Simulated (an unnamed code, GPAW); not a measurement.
# Cost against accuracy in the optics of NiS2 (model structure), part 2 of 2

Settings are changed, step by step, from a base run on NiS2 (model structure). The structure is a model built here, which may or may not match a known phase. The cell is first relaxed with the unnamed code.

GPAW 26.7.0; DFT, RPBE, plane-wave PAW (GPAW data sets), scalar-relativistic, RPA, optical limit.

So far. Step 6 (Broadening, 0.02 eV): The static polarisability goes from 10.6 to 10.8 Å. Step 7 (Fewer bands): The static polarisability goes from 10.6 to 10.5 Å and the strongest peak stays at 1.45 eV.

### Step 8. Local-field cutoff, 15 eV

Local fields come from the short-wavelength part of the response; the cutoff sets how many plane waves describe it.

File df.py:

```python
from gpaw.response.df import DielectricFunction

df = DielectricFunction('full.gpw', frequencies={'type': 'nonlinear', 'domega0': 0.03, 'omega2': 8},
                        ecut=15,
                        eta=0.2,
                        nbands=47,
                        truncation='2D',
                        txt='df.txt')
for direction in ['z']:
    df.get_polarizability(xc='RPA', direction=direction, filename=f'df_{direction}.csv')
```

On the command line:

```bash
> OMP_NUM_THREADS=1 python df.py
```

Numbers of over 12 decimals in the logs are rounded to 6 here.

The log of the run:

```text
Using integrator: PointIntegrator
NonLinearFrequencyDescriptor(from 0.000 to 87.150 eV, 528 points)
Nonperiodic BCs:  [False False  True]
Using integrator: PointIntegrator
NonLinearFrequencyDescriptor(from 0.000 to 87.150 eV, 528 points)
Nonperiodic BCs:  [False False  True]

Calculating chi0 body with:
    Ground state adapter containing:
    Number of spins: 2
    Number of kpoints: 576
    Number of irreducible kpoints: 61
    Number of completely occupied states: 14
    Number of partially occupied states: 14

    Linear response parametrization:
    q_c: [0.0, 0.0, 0.0]
[...]
Calculating chi0 optical extensions with:
    Ground state adapter containing:
    Number of spins: 2
    Number of kpoints: 576
    Number of irreducible kpoints: 61
    Number of completely occupied states: 14
    Number of partially occupied states: 14

    Linear response parametrization:
    Number of frequency points: 528
    Planewave cutoff: 15.0
    Number of bands: 47
    Number of planewaves: 11
    Broadening (eta): 0.2
Integrating chi0 head and wings.

Symmetries of q_c:
    Direct symmetries (Uq -> q): 6
    Indirect symmetries (TUq -> q): 6
In total 12 allowed symmetries.

61 groups of equivalent kpoints. 89.409722% reduction.

Integral kind: spectral function wings
```

The local-field cutoff is low, so local fields may not be converged.

The runs together. Table of Im polarisability per area by photon energy; read off at these points:

```csv
photon energy (eV),base run (Å),"local-field cutoff, 15 eV (Å)"
0.00,0,0
0.50,0.00170,0.00181
1.00,0.00533,0.00570
1.50,0.0228,0.0244
2.00,0.0493,0.0526
2.50,0.0371,0.0434
3.00,0.0534,0.0637
3.14,0.0587,0.0652
3.50,0.0314,0.0303
4.00,0.0175,0.0182
4.50,0.0191,0.0206
5.00,0.0293,0.0295
5.50,0.0406,0.0391
6.00,0.103,0.0984
6.50,0.0766,0.0739
7.00,0.112,0.117
7.50,0.141,0.138
8.00,0.146,0.127
8.50,0.126,0.0980
9.00,0.0940,0.0742
9.50,0.0868,0.0660
10.00,0.0907,0.0746
10.50,0.117,0.107
11.00,0.127,0.114
11.50,0.143,0.124
12.00,0.142,0.126
12.50,0.157,0.137
13.00,0.174,0.152
13.50,0.188,0.159
14.00,0.193,0.153
14.50,0.187,0.155
15.00,0.174,0.167
15.50,0.192,0.189
16.00,0.215,0.203
16.50,0.233,0.215
17.00,0.233,0.227
17.50,0.266,0.265
18.00,0.328,0.340
18.50,0.375,0.397
```

### Step 9. Tetrahedron sum

Another way to do the sum over the zone.

File df.py:

```python
from gpaw.response.df import DielectricFunction

df = DielectricFunction('full.gpw', frequencies={'type': 'nonlinear', 'domega0': 0.03, 'omega2': 8},
                        ecut=30,
                        eta=0.2,
                        nbands=47,
                        truncation='2D',
                        integrationmode='tetrahedron integration',
                        txt='df.txt')
for direction in ['x']:
    df.get_polarizability(xc='RPA', direction=direction, filename=f'df_{direction}.csv')
```

On the command line:

```bash
> OMP_NUM_THREADS=1 python df.py
```

The log of the run:

```text
Using integrator: TetrahedronIntegrator
NonLinearFrequencyDescriptor(from 0.000 to 87.150 eV, 528 points)
Nonperiodic BCs:  [False False  True]
Using integrator: TetrahedronIntegrator
NonLinearFrequencyDescriptor(from 0.000 to 87.150 eV, 528 points)
Nonperiodic BCs:  [False False  True]

Calculating chi0 body with:
    Ground state adapter containing:
    Number of spins: 2
    Number of kpoints: 576
    Number of irreducible kpoints: 61
    Number of completely occupied states: 14
    Number of partially occupied states: 14

    Linear response parametrization:
[...]
61 groups of equivalent kpoints. 89.409722% reduction.

Calculating chi0 optical extensions with:
    Ground state adapter containing:
    Number of spins: 2
    Number of kpoints: 576
    Number of irreducible kpoints: 61
    Number of completely occupied states: 14
    Number of partially occupied states: 14

    Linear response parametrization:
    Number of frequency points: 528
    Planewave cutoff: 30.0
    Number of bands: 47
    Number of planewaves: 81
    Broadening (eta): 0.2
Integrating chi0 head and wings.

Symmetries of q_c:
    Direct symmetries (Uq -> q): 6
    Indirect symmetries (TUq -> q): 6
In total 12 allowed symmetries.

61 groups of equivalent kpoints. 89.409722% reduction.
```

Read-outs, printed or worked out from the files:

* static polarisability along x: 10.39 Å
* peak absorbance: 9.705 %

The tetrahedron sum gives smoother curves; where it departs from the point sum, at least one of the two isn't converged on this mesh.

The absorbance of the free sheet has structure finer than the step of the table below, so its rows give means over 1 eV, whole bins alone (the curve runs from 0 to 18.6 eV). Peaks (eV: height): base run 1.5: 10.3, 8.2: 9.11, 11.9: 9.58; tetrahedron sum 1.5: 9.71, 5.4: 5.15, 8.3: 8.45, 11.9: 9.42.

The runs together. Absorbance of the free sheet against photon energy; means over each step:

```csv
photon energy (eV),base run (%),tetrahedron sum (%)
1,5.48,5.37
2,8.92,8.61
3,7.66,7.94
4,5.52,5.37
5,4.24,4.44
6,3.88,3.90
7,4.99,5.36
8,8.13,7.71
9,7.19,7.35
10,7.31,7.48
11,8.62,8.44
12,8.96,8.75
13,6.44,6.49
14,5.09,5.09
15,5.15,5.02
16,4.86,4.76
17,4.77,4.59
18,3.76,3.72
```

The static polarisability goes from 10.6 to 10.4 Å and the strongest peak stays at 1.45 eV.

### Step 10. Runs side by side

Missteps, static runs and runs along another axis are left out of this table.

The runs compared:

```csv
no.,run,static polarisability along x (Å)
1,"dielectric function, RPA",10.57
2,"broadening, 0.02 eV (k not converged)",10.77
3,fewer bands,10.47
4,tetrahedron sum,10.39
```

### Step 11. What came out

```json
{
  "static polarisability along x": "10.6 Å",
  "strongest absorbance peak": "1.45 eV",
  "peak absorbance": "10.3 %"
}
```

What this shows: The static polarisability moves most in “broadening, 0.02 eV” (+2 %) and “tetrahedron sum” (-2 %). It changes by under 1 % in “fewer bands”. In the base run the highest peak of the absorbance is 10.3 % of normally incident light, at 1.45 eV (E ∥ x, up to 19 eV). Across the runs of step 10 the static polarisability along x runs from 10.4 Å (tetrahedron sum) to 10.8 Å (broadening, 0.02 eV (k not converged)). Excitons and phonon-assisted transitions are missing; RPBE gaps are as a rule too small, which pulls the onset down and the polarisability up. The magnetic state comes from one start and need not be the lowest. The sum runs over mesh points, so small or evenly spaced maxima can still be ripples of the mesh. The curves end at 19 eV, about where the summed bands run out. GPAW gives the polarisability directly, with the Coulomb interaction cut off across the sheet. In this version of GPAW the matrix elements of the optical limit are incomplete, which can lower ε − 1 by up to a tenth where first-row anions or d states rule, and shift it by more in d metals.

[Machine, clock and banner lines and Python warnings are left out of the logs.]

[Logs are printed without paths, hosts, clocks, repeated set-up lines and the standing remarks that a program may print on its own settings, such as how far it seeks lower states.]

[Hosts, paths, dates, database ids (printed as entryN), source tags and the programs' standing remarks are cut or masked in the printed files.]
